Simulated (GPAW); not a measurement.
# Bands by layer and vacuum level of monolayer T-PbI2, strain -3 %

How far below the vacuum do the levels of monolayer T-PbI2, strain -3 % lie, and where along the normal do they sit? Spin–orbit coupling is left out of the bands unless a step names it.

Method: DFT, PBEsol, PAW datasets of GPAW, plane waves, scalar-relativistic, in GPAW 26.7.0.

## Step 1: Set-up

The cell holds 3 atoms: 2 I and 1 Pb. Cell: a = 4.418 Å, b = 4.418 Å, c = 18.698 Å, α = 90.0°, β = 90.0°, γ = 120.0°. It derives from PbI2. How the cell was made: sheets cut from a layered crystal; 1 sheet; biaxial strain (%): -3. Regions: L1, 1 atom (1 I); L2, 1 atom (1 Pb); L3, 1 atom (1 I). Vacuum lies along c.

Structure file:

```xyz
3
Lattice="4.4184 0.0000 0.0000 -2.2092 3.8264 0.0000 0.0000 0.0000 18.6978" Properties=species:S:1:pos:R:3
I     0.0000    2.5509   11.1978
Pb    0.0000    0.0000    9.3489
I     2.2092    1.2755    7.5000
```

## Step 2: Relaxing the atoms

Levels and vacuum steps follow bond lengths, so the atoms are relaxed first.

run.py

```python
import json
import numpy as np
from ase import Atoms
from ase.parallel import paropen
from gpaw import GPAW, PW, FermiDirac, Mixer, MixerDif, setup_paths
from ase.constraints import FixAtoms
from ase.optimize import BFGS

setup_paths.insert(0, '.')
atoms = Atoms(['I', 'Pb', 'I'],
              cell=[[4.41835, 0.0, 0.0], [-2.209175, 3.826403, 0.0], [0.0, 0.0, 18.69781]],
              scaled_positions=[[0.333333, 0.666667, 0.598884], [0.0, 0.0, 0.5], [0.666667, 0.333333, 0.401116]],
              pbc=(True, True, True))
params = dict(mode=PW(420),
              xc='PBEsol',
              kpts={'size': (6, 6, 1), 'gamma': True},
              occupations=FermiDirac(0.02),
              nbands=-8,
              maxiter=200,
              txt='gs.txt',
              mixer=Mixer(0.05, 8, 80))
atoms.calc = calc = GPAW(**params)
opt = BFGS(atoms, trajectory='relax.traj', logfile='relax.log')
done = opt.run(fmax=0.03, steps=45)
atoms.get_potential_energy()
ef = calc.get_fermi_level()
nk, ns = len(calc.get_ibz_k_points()), calc.get_number_of_spins()
out = dict(free=atoms.get_potential_energy(force_consistent=True), ef=ef, nel=calc.get_number_of_electrons(), cell=atoms.cell[:], frac=atoms.get_scaled_positions(wrap=False),
           eig=[[calc.get_eigenvalues(k, s) for k in range(nk)] for s in range(ns)], forces=atoms.get_forces(apply_constraint=False), done=bool(done))
out['v'] = calc.get_electrostatic_potential().mean(axis=(0, 1))
with paropen('out.json', 'w') as f:
    json.dump(out, f, default=lambda a: a.tolist())
```

Run with:

```sh
> gpaw-setup -f PBEsol I > setup.log
> gpaw-setup -f PBEsol Pb > setup.log
> OMP_NUM_THREADS=1 mpirun -n 4 gpaw python run.py > run.log
```

Numbers of over 12 decimals in the logs are rounded to 6 here.

The program printed:

```text
__  _  _
 | _ |_)|_||  |
 |__||  | ||/\| - 26.7.0

units:  Angstrom and eV
cores:  4
OpenMP: True

Versions:

Paths:

Git-hashes:

OMP_NUM_THREADS: 1

Environment variables:
  GPAW_CPUPY:          False
  GPAW_DEBUG:          False
  GPAW_MPI_BACKEND:    cgpaw
  GPAW_MPI_OPTIONS:    None
  GPAW_NO_C_EXTENSION: False
  GPAW_NO_GPU_MPI:     False
  GPAW_TRACE:          False
  GPAW_USE_GPUS:       False

Input parameters:
  mode=PW(ecut=420.0),
  kpts=MonkhorstPack(size=(6, 6, 1), gamma=True),
  maxiter=200,
  mixer=Pulay(name='pulay', nmaxold=8, beta=0.05, weight=80, sigma=0.015, g_ss=None),
  nbands=-8,
  occupations=Occupations(name='fermi-dirac', width=0.02, fixmagmom=False),
  xc=XC(name='PBEsol')

Diagonalizing LCAO Hamiltonian
Converting LCAO to pw mode

         I

       Pb

             I

Atoms  # Å, Bohr magnetons
|   | symbol |         x |        y |         z |    initial magnetic moments |
|---|--------|-----------|----------|-----------|-----------------------------|
| 0 |      I | -0.000002 | 2.550937 | 11.197819 | ( 0.0000,  0.0000,  0.0000) |
| 1 |     Pb |  0.000000 | 0.000000 |  9.348905 | ( 0.0000,  0.0000,  0.0000) |
| 2 |      I |  2.209177 | 1.275466 |  7.499991 | ( 0.0000,  0.0000,  0.0000) |

Unit cell  # Å
| periodic |         x |        y |         z |   lengths |     angles |
|----------|-----------|----------|-----------|-----------|------------|
|      yes |  4.418350 | 0.000000 |  0.000000 |  4.418350 |  90.000000 |
|      yes | -2.209175 | 3.826403 |  0.000000 |  4.418350 |  90.000000 |
|      yes |  0.000000 | 0.000000 | 18.697810 | 18.697810 | 120.000002 |

Number of symmetries: 2
Symmetry operations  # r_c * U_cc + t_c -> r_c
|   | kind |            matrix            |
|---|------|------------------------------|
| 0 |  E   |  1, 0, 0,  0, 1, 0,  0, 0, 1 |
| 1 |  i   | -1, 0, 0,  0,-1, 0,  0, 0,-1 |

BZ-sampling:
  Number of BZ points: 36
  Number of IBZ points: 20

  Monkhorst-Pack size: [6, 6, 1]
  Monkhorst-Pack shift: [0.083333, 0.083333, 0.0]

K-points  # in reciprocal-cell coordinates
|     |                                coordinates |     weight |
|-----|--------------------------------------------|------------|
|   0 | (  0.00000000,   0.00000000,   0.00000000) | 0.02777778 |
|   1 | (  0.00000000,   0.16666667,   0.00000000) | 0.05555556 |
|   2 | (  0.00000000,   0.33333333,   0.00000000) | 0.05555556 |
|   3 | (  0.00000000,   0.50000000,   0.00000000) | 0.02777778 |
|   4 | (  0.16666667,  -0.33333333,   0.00000000) | 0.05555556 |
|   5 | (  0.16666667,  -0.16666667,   0.00000000) | 0.05555556 |
|   6 | (  0.16666667,   0.00000000,   0.00000000) | 0.05555556 |
|   7 | (  0.16666667,   0.16666667,   0.00000000) | 0.05555556 |
|   8 | (  0.16666667,   0.33333333,   0.00000000) | 0.05555556 |
|   9 | (  0.16666667,   0.50000000,   0.00000000) | 0.05555556 |
| ... |                                            |            |
|  19 | (  0.50000000,   0.50000000,   0.00000000) | 0.02777778 |

Plane wave coefficients: 6211
Cutoff: 420.0 eV

Spin-components: 1 (collinear spins)
Bands:           22
Projectors:      16
Spin-degeneracy: 2
Datatype:        complex128

  Storage: CPU
  Wave functions: 43_655_040 bytes (10_913_760 per core)
  Projectors: 45_639_360 bytes (11_409_840 per core)

Parallelization:
  kpt:    4
  domain: 1
  band:   1

Density:
  Valence electrons: 28.0
  Components: 1
  Grid points: [21 21 90]
  Charge: 0.0  # |e|

Potential:
  Grid points: [21 21 90]

species:
  I:
    name:    Iodine
    Z:       53.0
    valence: 7
    core:    46
    charge:  0.0  # [|e|]
    compensation charges:
      type: gauss
      rc: 0.37  # [Å]
      lmax: 2
    cutoffs:
      filter: 2.06  # [Å]
      core: 2.90  # [Å]
    projectors
    | kind |    occ | energy [eV] | rcut [Å] |
    |------|--------|-------------|----------|
    |   5s |  2.000 |     -17.423 |    1.164 |
    |   5p |  5.000 |      -7.100 |    1.164 |
    |    s |        |       9.788 |    1.164 |
    |    p |        |      20.112 |    1.164 |
    |    d |        |       0.000 |    1.164 |

    Using partial waves for I as LCAO basis

  Pb:
    name:    Lead
    Z:       82.0
    valence: 14
    core:    68
    charge:  0.0  # [|e|]
    compensation charges:
      type: gauss
      rc: 0.38  # [Å]
      lmax: 2
    cutoffs:
      filter: 2.36  # [Å]
      core: 2.43  # [Å]
    projectors
    | kind |    occ | energy [eV] | rcut [Å] |
    |------|--------|-------------|----------|
    |   6s |  2.000 |     -12.024 |    1.259 |
    |   6p |  2.000 |      -3.525 |    1.275 |
    |   5d | 10.000 |     -21.194 |    1.217 |
    |    s |        |      15.187 |    1.259 |
    |    p |        |      23.686 |    1.275 |
    |    d |        |       6.017 |    1.217 |

    Using partial waves for Pb as LCAO basis

Reference energy: -954042.994827  # eV

eigensolver:
  PPCG
  Converge bands: occupied
  niter=2

density mixing:
  Pulay-Mixer
  Linear mixing parameters: 0.05
  Old densities: 8
  Fourier metric: weight=80, sigma=0.015

occupation numbers:
  Fermi-Dirac:
    width: 0.0200  # eV

poisson solver:
  ecut: 3360.0  # eV

xc functional:
  name: PBEsol with 2 nearest neighbor stencil

Initialization done in: 0.791 s

convergence criteria:
- Maximum [total energy] change in last 3 cyles: 0.0005 eV / valence electron
- Maximum integral of absolute [dens]ity change: 0.0001 electrons / valence electron
- Maximum integral of absolute [eigenst]ate change: 4e-08 eV^2 / valence electron
maximum number of iterations: 200

SCF iterations
|iter     |     time |      energy | eigst |  dens |
|---------|----------|-------------|-------|-------|
|iter:   1|       0s |   -9.506817 | -0.22 |       |
|iter:   2|       1s |   -9.481902 | -2.05 | -1.44 |
|iter:   3|       2s |   -9.400646 | -2.34 | -1.49 |
|iter:   4|       3s |   -9.397967 | -2.93 | -1.71 |
|iter:   5|       4s |   -9.393226c| -3.71 | -1.81 |
|iter:   6|       5s |   -9.396763c| -3.89 | -2.18 |
|iter:   7|       6s |   -9.393154c| -3.72 | -2.32 |
|iter:   8|       7s |   -9.393165c| -5.42 | -3.03 |
|iter:   9|       8s |   -9.393064c| -5.84 | -3.05 |
|iter:  10|       9s |   -9.393065c| -6.95 | -3.79 |
|iter:  11|      10s |   -9.393063c| -6.49 | -3.79 |
|iter:  12|      11s |   -9.393063c| -7.47c| -4.32c|

Converged in 12 steps
SCF loop duration: 11.582 s (0.965 s/step)
Energy contributions relative to reference atoms: (reference = -954042.994827)

Energy contributions:
  Kinetic:          26.026722
  Coulomb:         -25.851246
  Zero:             -0.025366
  External:          0.000000
  Xc:               -9.543174
  Entropy:          -0.000000
  Spinorbit:         0.000000
  ----------------------------
  Free energy:      -9.393063
  Extrapolated:     -9.393063

dipole moment: (-9.368667, -16.227006, 0.000178)  # |e|*Ang

Fermi level: -1.108
Eigenvalues  # (at kpt = [0.000, 0.000, 0.000])
| band index |      eig [eV] | occ [0-2] |
|------------|---------------|-----------|
|          0 |       -18.594 |     2.000 |
|        ... |               |           |
|          6 |       -14.375 |     2.000 |
|          7 |        -9.397 |     2.000 |
|          8 |        -4.136 |     2.000 |
|          9 |        -3.683 |     2.000 |
|         10 |        -3.683 |     2.000 |
|         11 |        -3.397 |     2.000 |
|         12 |        -3.397 |     2.000 |
|         13 |        -3.094 |     2.000 |
|         14 |        -0.262 |     0.000 |
|         15 |         0.779 |     0.000 |
|         16 |         0.779 |     0.000 |
|         17 |         2.851 |     0.000 |
|         18 |         3.139 |     0.000 |
|         19 |         3.836 |     0.000 |
|         20 |         4.266 |     0.000 |
|         21 |         5.120 |     0.000 |

Gap: 2.437 eV
Transition (v -> c):
  (s=0, k=5, n=13, [0.17, -0.17, 0.00]) -> (s=0, k=0, n=14, [0.00, 0.00, 0.00])
Direct/indirect transitions are different
Direct gap: 2.832 eV
Transition at: (s=0, k=0, n=13, [0.00, 0.00, 0.00])

Forces  # eV/Ang
|        x |        y |        z |
|----------|----------|----------|
|  0.00001 | -0.00000 |  0.32969 |  # I    0
|  0.00000 |  0.00000 |  0.00000 |  # Pb   1
| -0.00001 |  0.00000 | -0.32969 |  # I    2

Force computation time: 0.086  # s

         I

       Pb

             I

Atoms  # Å, Bohr magnetons
|   | symbol |         x |        y |         z |    initial magnetic moments |
|---|--------|-----------|----------|-----------|-----------------------------|
| 0 |      I | -0.000002 | 2.550937 | 11.202529 | ( 0.0000,  0.0000,  0.0000) |
| 1 |     Pb |  0.000000 | 0.000000 |  9.348905 | ( 0.0000,  0.0000,  0.0000) |
| 2 |      I |  2.209177 | 1.275466 |  7.495281 | ( 0.0000,  0.0000,  0.0000) |

Unit cell  # Å
| periodic |         x |        y |         z |   lengths |     angles |
|----------|-----------|----------|-----------|-----------|------------|
|      yes |  4.418350 | 0.000000 |  0.000000 |  4.418350 |  90.000000 |
|      yes | -2.209175 | 3.826403 |  0.000000 |  4.418350 |  90.000000 |
|      yes |  0.000000 | 0.000000 | 18.697810 | 18.697810 | 120.000002 |

Initialization done in: 0.222 s

convergence criteria:
- Maximum [total energy] change in last 3 cyles: 0.0005 eV / valence electron
- Maximum integral of absolute [dens]ity change: 0.0001 electrons / valence electron
- Maximum integral of absolute [eigenst]ate change: 4e-08 eV^2 / valence electron
maximum number of iterations: 200

SCF iterations
|iter     |     time |      energy | eigst |  dens |
|---------|----------|-------------|-------|-------|
|iter:   1|      12s |   -9.396217c| -4.77 |       |
|iter:   2|      13s |   -9.396183c| -6.49 | -3.22 |
|iter:   3|      14s |   -9.396088c| -5.39 | -3.29 |
|iter:   4|      15s |   -9.396070c| -6.49 | -3.65 |
|iter:   5|      16s |   -9.396067c| -6.79 | -3.98 |
|iter:   6|      17s |   -9.396065c| -7.18 | -3.94 |
|iter:   7|      17s |   -9.396065c| -8.04c| -4.61c|

Converged in 7 steps
SCF loop duration: 6.384 s (0.912 s/step)
Energy contributions relative to reference atoms: (reference = -954042.994827)

Energy contributions:
  Kinetic:          25.756485
  Coulomb:         -25.626589
  Zero:             -0.026720
  External:          0.000000
  Xc:               -9.499241
  Entropy:          -0.000000
  Spinorbit:         0.000000
  ----------------------------
  Free energy:      -9.396065
  Extrapolated:     -9.396065

dipole moment: (-9.367866, -16.225618, 0.000887)  # |e|*Ang

Fermi level: -1.108
Eigenvalues  # (at kpt = [0.000, 0.000, 0.000])
| band index |      eig [eV] | occ [0-2] |
|------------|---------------|-----------|
|          0 |       -18.598 |     2.000 |
|        ... |               |           |
|          6 |       -14.372 |     2.000 |
|          7 |        -9.405 |     2.000 |
|          8 |        -4.141 |     2.000 |
|          9 |        -3.676 |     2.000 |
|         10 |        -3.676 |     2.000 |
|         11 |        -3.392 |     2.000 |
|         12 |        -3.392 |     2.000 |
|         13 |        -3.095 |     2.000 |
|         14 |        -0.257 |     0.000 |
|         15 |         0.779 |     0.000 |
|         16 |         0.779 |     0.000 |
|         17 |         2.851 |     0.000 |
|         18 |         3.140 |     0.000 |
|         19 |         3.836 |     0.000 |
|         20 |         4.255 |     0.000 |
|         21 |         5.123 |     0.000 |

Gap: 2.444 eV
Transition (v -> c):
  (s=0, k=5, n=13, [0.17, -0.17, 0.00]) -> (s=0, k=0, n=14, [0.00, 0.00, 0.00])
Direct/indirect transitions are different
Direct gap: 2.837 eV
Transition at: (s=0, k=0, n=13, [0.00, 0.00, 0.00])

Forces  # eV/Ang
|        x |        y |        z |
|----------|----------|----------|
|  0.00001 | -0.00000 |  0.31184 |  # I    0
|  0.00000 |  0.00000 |  0.00000 |  # Pb   1
| -0.00001 |  0.00000 | -0.31184 |  # I    2

Force computation time: 0.090  # s

         I

       Pb
             I

Atoms  # Å, Bohr magnetons
|   | symbol |         x |        y |         z |    initial magnetic moments |
|---|--------|-----------|----------|-----------|-----------------------------|
| 0 |      I |  0.000000 | 2.550937 | 11.284811 | ( 0.0000,  0.0000,  0.0000) |
| 1 |     Pb | -0.000000 | 0.000000 |  9.348905 | ( 0.0000,  0.0000,  0.0000) |
| 2 |      I |  2.209175 | 1.275466 |  7.412999 | ( 0.0000,  0.0000,  0.0000) |

Unit cell  # Å
| periodic |         x |        y |         z |   lengths |     angles |
|----------|-----------|----------|-----------|-----------|------------|
|      yes |  4.418350 | 0.000000 |  0.000000 |  4.418350 |  90.000000 |
|      yes | -2.209175 | 3.826403 |  0.000000 |  4.418350 |  90.000000 |
|      yes |  0.000000 | 0.000000 | 18.697810 | 18.697810 | 120.000002 |

Initialization done in: 0.220 s

convergence criteria:
- Maximum [total energy] change in last 3 cyles: 0.0005 eV / valence electron
- Maximum integral of absolute [dens]ity change: 0.0001 electrons / valence electron
- Maximum integral of absolute [eigenst]ate change: 4e-08 eV^2 / valence electron
maximum number of iterations: 200

SCF iterations
|iter     |     time |      energy | eigst |  dens |
|---------|----------|-------------|-------|-------|
|iter:   1|      19s |   -9.467652 | -2.25 |       |
|iter:   2|      20s |   -9.456421 | -3.96 | -1.97 |
|iter:   3|      21s |   -9.426454 | -2.90 | -2.04 |
|iter:   4|      22s |   -9.420607 | -4.00 | -2.38 |
|iter:   5|      23s |   -9.419324c| -4.20 | -2.76 |
|iter:   6|      24s |   -9.418710c| -4.57 | -2.64 |
|iter:   7|      25s |   -9.418705c| -5.95 | -3.35 |
|iter:   8|      26s |   -9.418690c| -6.13 | -3.33 |
|iter:   9|      27s |   -9.418690c| -7.44c| -3.99 |
|iter:  10|      28s |   -9.418690c| -7.59c| -4.08c|

Converged in 10 steps
SCF loop duration: 9.934 s (0.993 s/step)
Energy contributions relative to reference atoms: (reference = -954042.994827)

Energy contributions:
  Kinetic:          21.204635
  Coulomb:         -21.861773
  Zero:             -0.024926
  External:          0.000000
  Xc:               -8.736626
  Entropy:          -0.000000
  Spinorbit:         0.000000
  ----------------------------
  Free energy:      -9.418690
  Extrapolated:     -9.418690

dipole moment: (-9.362642, -16.216570, 0.000350)  # |e|*Ang

Fermi level: -1.168
Eigenvalues  # (at kpt = [0.000, 0.000, 0.000])
| band index |      eig [eV] | occ [0-2] |
|------------|---------------|-----------|
|          0 |       -18.683 |     2.000 |
|        ... |               |           |
|          6 |       -14.327 |     2.000 |
|          7 |        -9.546 |     2.000 |
|          8 |        -4.229 |     2.000 |
|          9 |        -3.558 |     2.000 |
|         10 |        -3.558 |     2.000 |
|         11 |        -3.307 |     2.000 |
|         12 |        -3.307 |     2.000 |
|         13 |        -3.107 |     2.000 |
|         14 |        -0.187 |     0.000 |
|         15 |         0.773 |     0.000 |
|         16 |         0.773 |     0.000 |
|         17 |         2.860 |     0.000 |
|         18 |         3.163 |     0.000 |
|         19 |         3.829 |     0.000 |
|         20 |         4.091 |     0.000 |
|         21 |         5.184 |     0.000 |

Gap: 2.566 eV
Transition (v -> c):
  (s=0, k=6, n=13, [0.17, 0.00, 0.00]) -> (s=0, k=0, n=14, [0.00, 0.00, 0.00])
Direct/indirect transitions are different
Direct gap: 2.920 eV
Transition at: (s=0, k=0, n=13, [0.00, 0.00, 0.00])

Forces  # eV/Ang
|        x |        y |        z |
|----------|----------|----------|
|  0.00000 | -0.00001 | -0.02857 |  # I    0
|  0.00000 |  0.00000 |  0.00000 |  # Pb   1
| -0.00000 |  0.00001 |  0.02857 |  # I    2

Force computation time: 0.089  # s
```

The job ended after 31 s (4 MPI ranks of Arm Neoverse V2, shared host).

The steps of the relaxation:

| step | energy less that of the first step (eV) | largest force (eV/Å) |
| --- | --- | --- |
| 1 | 0.0000 | 0.3297 |
| 2 | -0.0030 | 0.3118 |
| 3 | -0.0256 | 0.0286 |

The atoms that moved most (Å):

```
atom     dx     dy      dz  length
  I1  0.000  0.000   0.087   0.087
  I3  0.000  0.000  -0.087   0.087
```

The relaxed structure:

```xyz
3
Lattice="4.4184 0.0000 0.0000 -2.2092 3.8264 0.0000 0.0000 0.0000 18.6978" Properties=species:S:1:pos:R:3
I     0.0000    2.5509   11.2848
Pb    0.0000    0.0000    9.3489
I     2.2092    1.2755    7.4130
```

Numbers from this step:

```
free energy                                                         : -9.419 eV
Fermi energy                                                        : -1.168 eV
gap on the k-mesh                                                   : 2.566 eV
ionisation potential, upper face                                    : 6.189 eV
upper vacuum level less the lowest empty level (Kohn–Sham affinity) : 3.623 eV
ionisation potential, lower face                                    : 6.189 eV
```

The relaxation ends 8.5 meV an atom lower, with a reported largest force of 0.029 eV/Å.

(Continued in part 2 of 2.)

[Logs are printed without paths, hosts, clocks, repeated set-up lines and the standing remarks that a program may print on its own settings, such as how far it seeks lower states.]

[Hosts, paths, dates, database ids (printed as entryN), source tags and the programs' standing remarks are cut or masked in the printed files.]

[Maps of the electrostatic potential energy from the unnamed code leave out the sawtooth potential of an applied field or a dipole correction, so their vacuum need not be flat; work functions include it.]
